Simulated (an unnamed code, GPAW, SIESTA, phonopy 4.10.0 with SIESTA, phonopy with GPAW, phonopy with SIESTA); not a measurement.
# SiC (Moissanite 3C): zone-centre modes from displaced atoms, part 2 of 2

Is this structure of SiC (Moissanite 3C) stable at the zone centre, and do the programs agree?

GPAW 26.7.0; DFT LDA, scalar-relativistic, plane waves, GPAW PAW setups (first level; the others are named where they enter).

So far. Step 2 (A probe with smearing): A gap of 1.3 eV opens on this mesh, so the crystal is taken as an insulator; the start stands at -4.4 GPa. Step 5 (Force constants by phonopy, GPAW LDA (own cell)): The lowest optical mode at Γ lies at 799 cm⁻¹.

### Step 7. Forces on displaced atoms, SIESTA LDA DZP (own cell)

Level of this step: DFT LDA, numerical atomic orbitals (DZP), PseudoDojo norm-conserving pseudopotentials converted to PSML (SIESTA).

forces.py reads:

```python
import os
import numpy as np
from ase.io import read, write
from ase.units import Rydberg
from ase.calculators.siesta import Siesta
from ase.calculators.siesta.parameters import Species
from glob import glob

def calculator(label):
    return Siesta(label='siesta', directory=label, command='mpirun -n 4 siesta < PREFIX.fdf > PREFIX.out', xc='PW92', basis_set='DZP',
                  energy_shift=0.005 * Rydberg, mesh_cutoff=800 * Rydberg, spin='non-polarized', pseudo_path=os.path.abspath('pseudo'), symlink_pseudos=True,
                  species=[Species(symbol=e, basis_set='DZP', pseudopotential=e + '.psml') for e in ['Si', 'C']],
                  fdf_arguments={'kgrid.MonkhorstPack': ['10 0 0 0.0', '0 10 0 0.0', '0 0 10 0.0'], 'SCF.DM.Tolerance': 1e-6, 'MaxSCFIterations': 200, 'SCF.MustConverge': True,
                                 'ElectronicTemperature': '0.01 eV', 'SCF.Mixer.Weight': 0.2, 'SCF.Mixer.History': 8, 'Diag.ParallelOverK': True,
                                 'Grid.CellSampling': ['0.5 0.5 0.0', '0.5 0.0 0.5', '0.0 0.5 0.5']})

forces = []
for name in sorted(glob('POSCAR-*')):
    atoms = read(name, format='vasp')
    atoms.calc = calculator(name.replace('POSCAR', 'disp'))
    forces.append(atoms.get_forces())
    print(name, 'energy', round(atoms.get_potential_energy(), 6), 'eV  largest force', round(float(abs(forces[-1]).max()), 5), 'eV/A', flush=True)
np.save('forces.npy', np.array(forces))
```

POSCAR reads:

```
Si C 
 1.0000000000000000
     0.0000000000000000    2.1720841000000006    2.1720841000000020
     2.1720841000000006    0.0000000000000000    2.1720841000000011
     2.1720841000000006    2.1720840999999997    0.0000000000000000
 Si  C  
   1   1
Direct
  0.0000000000000000  0.0000000000000000  0.0000000000000000
  0.2500000000000000  0.2500000000000000  0.2500000000000000
```

displace.py reads:

```python
import phonopy
from phonopy.interface.calculator import read_crystal_structure, write_supercells_with_displacements

cell, info = read_crystal_structure('POSCAR', interface_mode='vasp')
ph = phonopy.Phonopy(cell, supercell_matrix=[1, 1, 1], primitive_matrix='P')
ph.generate_displacements(distance=0.02)
write_supercells_with_displacements('vasp', ph.supercell, ph.supercells_with_displacements)
ph.save('phonopy_disp.yaml')
print(len(ph.supercells_with_displacements), 'displaced supercells of', len(ph.supercell), 'atoms')
```

Command:

```console
$ python displace.py
$ python forces.py
```

The log of the run:

```text
POSCAR-001 energy -280.396653 eV  largest force 0.291 eV/A
POSCAR-002 energy -280.396651 eV  largest force 0.29101 eV/A
```

Worked out from the results:

```yaml
net_force_left_over_by_displaced_cell: 4.00e-5, 6.00e-5 eV/Å
```

The largest force component is 0.29 eV/Å.

### Step 8. Force constants by phonopy, SIESTA LDA DZP (own cell)

phonons.py reads:

```python
import numpy as np
import phonopy

ph = phonopy.load('phonopy_disp.yaml', produce_fc=False, is_nac=False)
f = np.load('forces.npy')
ph.forces = f - f.mean(axis=1, keepdims=True)
ph.produce_force_constants()
ph.symmetrize_force_constants()
ph.run_qpoints([[0, 0, 0]])
print('THz', np.round(ph.qpoints.frequencies[0], 3))
ph.set_irreps([0, 0, 0], degeneracy_tolerance=0.05)
ph.show_irreps()
```

Command:

```console
$ python phonons.py
```

The log of the run:

```text
THz [-0.    -0.     0.    24.449 24.449 24.449]

-------------------------------
  Irreducible representations
-------------------------------
q-point: [0. 0. 0.]
Point group: -43m
Point group at q-point: -43m

Original rotation matrices:

     1         2         3         4         5         6
 --------  --------  --------  --------  --------  --------
  1  0  0   0  1  0   0  0  1  -1 -1 -1  -1 -1 -1   1  0  0
  0  1  0   0  0  1  -1 -1 -1   1  0  0   0  0  1  -1 -1 -1
  0  0  1  -1 -1 -1   1  0  0   0  1  0   0  1  0   0  0  1

     7         8         9        10        11        12
 --------  --------  --------  --------  --------  --------
  0  1  0   0  0  1  -1 -1 -1   1  0  0   0  1  0   0  0  1
  1  0  0   0  1  0   1  0  0   0  1  0   0  0  1  -1 -1 -1
 -1 -1 -1   1  0  0   0  0  1  -1 -1 -1   1  0  0   0  1  0

    13        14        15        16        17        18
 --------  --------  --------  --------  --------  --------
  1  0  0   0  1  0   0  0  1  -1 -1 -1   0  1  0   0  0  1
 -1 -1 -1   1  0  0   0  1  0   0  0  1  -1 -1 -1   1  0  0
  0  1  0   0  0  1  -1 -1 -1   1  0  0   0  0  1  -1 -1 -1

    19        20        21        22        23        24
 --------  --------  --------  --------  --------  --------
 -1 -1 -1   1  0  0   0  0  1  -1 -1 -1   1  0  0   0  1  0
  0  1  0   0  0  1   1  0  0   0  1  0   0  0  1  -1 -1 -1
  1  0  0   0  1  0   0  1  0   0  0  1  -1 -1 -1   1  0  0

Transformation matrix:

 0.000  0.500  0.500
-0.500 -0.500  0.000
 0.500  0.000  0.500

Rotation matrices after transformation matrix:

     E        S4        C2        S4        C2        sgd
 --------  --------  --------  --------  --------  --------
  1  0  0   0  1  0  -1  0  0   0 -1  0   1  0  0   0  1  0
  0  1  0  -1  0  0   0 -1  0   1  0  0   0 -1  0   1  0  0
  0  0  1   0  0 -1   0  0  1   0  0 -1   0  0 -1   0  0  1

    C2        sgd       C3        sgd       C3        S4
 --------  --------  --------  --------  --------  --------
 -1  0  0   0 -1  0   0  0  1   0  0 -1   0  0  1   0  0 -1
  0  1  0  -1  0  0   1  0  0   0  1  0  -1  0  0   0 -1  0
  0  0 -1   0  0  1   0  1  0  -1  0  0   0 -1  0   1  0  0

    C3        sgd       C3        S4        C3        S4
 --------  --------  --------  --------  --------  --------
  0  0 -1   0  0  1   0  0 -1   0  0  1   0  1  0  -1  0  0
  1  0  0   0  1  0  -1  0  0   0 -1  0   0  0  1   0  0 -1
  0 -1  0   1  0  0   0  1  0  -1  0  0   1  0  0   0  1  0

    C3        sgd       C3        sgd       C3        S4
 --------  --------  --------  --------  --------  --------
  0 -1  0   1  0  0   0 -1  0   1  0  0   0  1  0  -1  0  0
  0  0  1   0  0 -1   0  0 -1   0  0  1   0  0 -1   0  0  1
 -1  0  0   0 -1  0   1  0  0   0  1  0  -1  0  0   0 -1  0

Character table:

  1 (  -0.000): T2
    ( 3,   0.0) ( 1, 180.0) ( 1, 180.0) ( 1, 180.0) ( 1, 180.0) ( 1,   0.0)
    ( 1, 180.0) ( 1,   0.0) ( 0,   0.0) ( 1,   0.0) ( 0,   0.0) ( 1, 180.0)
    ( 0,   0.0) ( 1,   0.0) ( 0,   0.0) ( 1, 180.0) ( 0,   0.0) ( 1, 180.0)
    ( 0,   0.0) ( 1,   0.0) ( 0,   0.0) ( 1,   0.0) ( 0,   0.0) ( 1, 180.0)

  4 (  24.449): T2
    ( 3,   0.0) ( 1, 180.0) ( 1, 180.0) ( 1, 180.0) ( 1, 180.0) ( 1,   0.0)
    ( 1, 180.0) ( 1,   0.0) ( 0,   0.0) ( 1,   0.0) ( 0,   0.0) ( 1, 180.0)
    ( 0,   0.0) ( 1,   0.0) ( 0,   0.0) ( 1, 180.0) ( 0,   0.0) ( 1, 180.0)
    ( 0,   0.0) ( 1,   0.0) ( 0,   0.0) ( 1,   0.0) ( 0,   0.0) ( 1, 180.0)
```

Worked out from the results:

```yaml
highest_optical_zone_centre_mode_no_lo_to_term: 815.5 cm⁻¹
lowest_optical_zone_centre_mode: 815.5 cm⁻¹
```

No LO-TO term; unit eigenvectors of the mass-weighted matrix. The modes at Γ (shares of kinetic energy by element, %):

```tsv
mode	frequency (cm⁻¹)	symmetry	Si %	C %
1	0.0	T2	70	30
2	0.0	T2	70	30
3	0.0	T2	70	30
4	815.5	T2	30	70
5	815.5	T2	30	70
6	815.5	T2	30	70
```

The highest optical mode goes from 799 cm⁻¹ in the first level to 816 cm⁻¹, in a cell 0.5 % larger.

### Step 9. Side by side: GPAW LDA 600 (own cell) and SIESTA LDA DZP (own cell)

Both runs label their modes, so like is set beside like.

Worked out from the results:

| Property | Result |
| --- | --- |
| root-mean-square difference | 16.8 cm⁻¹ |
| largest difference | 16.8 cm⁻¹ |

Optical modes, paired by symmetry label. Frequencies side by side, by row:

```tsv
q (reciprocal lattice)	mode	GPAW LDA 600 (own cell) (cm⁻¹)	SIESTA LDA DZP (own cell) (cm⁻¹)
0 0 0	4	798.7	815.5
0 0 0	5	798.7	815.5
0 0 0	6	798.7	815.5
```

The largest difference on the solved modes is 16.8 cm⁻¹, 2.1 % of the first level's highest frequency, on a mode that goes from 799 to 816 cm⁻¹.

### Step 10. The ladder

Results are set side by side.

Optical modes at the zone centre, no LO-TO term. Levels:

```tsv
level	volume (Å³/atom)	highest (cm⁻¹)	median (cm⁻¹)	lowest optical (cm⁻¹)	imaginary modes
GPAW LDA 600 (own cell)	10.19	798.7	798.7	798.7	0
SIESTA LDA DZP (own cell)	10.25	815.5	815.5	815.5	0
```

The highest mode spans 798.7 to 815.5 cm⁻¹ over the rows.

### Step 11. What came out

```yaml
space_group_after_relaxation: F-43m
highest_and_lowest_optical_mode_gpaw_lda_600_own_cell: 799 and 799 cm⁻¹
highest_and_lowest_optical_mode_siesta_lda_dzp_own_cell: 816 and 816 cm⁻¹
highest_optical_zone_centre_mode_no_lo_to_term_first_level: 798.7 cm⁻¹
```

What this shows: With GPAW LDA the optical modes of SiC (Moissanite 3C) at the zone centre lie at 799 cm⁻¹, so it is stable at Γ. Without the LO-TO term the highest polar mode is the transverse one. Each in its own relaxed cell, SIESTA LDA DZP misses GPAW LDA 600 by 2.1 % of its highest frequency (root mean square). No row of the table has an imaginary mode at the zone centre; other wavevectors were not solved. No LO-TO term was added to the displaced-cell results, so polar modes near Γ lack their splitting. These are harmonic frequencies at zero temperature: anharmonic shifts and linewidths and thermal expansion are left out.

[Host names and launcher messages were left out of these logs when they were recorded.]

[Logs are printed without paths, hosts, clocks, repeated set-up lines and the standing remarks that a program may print on its own settings, such as how far it seeks lower states.]

[Hosts, paths, dates, database ids (printed as entryN), source tags and the programs' standing remarks are cut or masked in the printed files.]
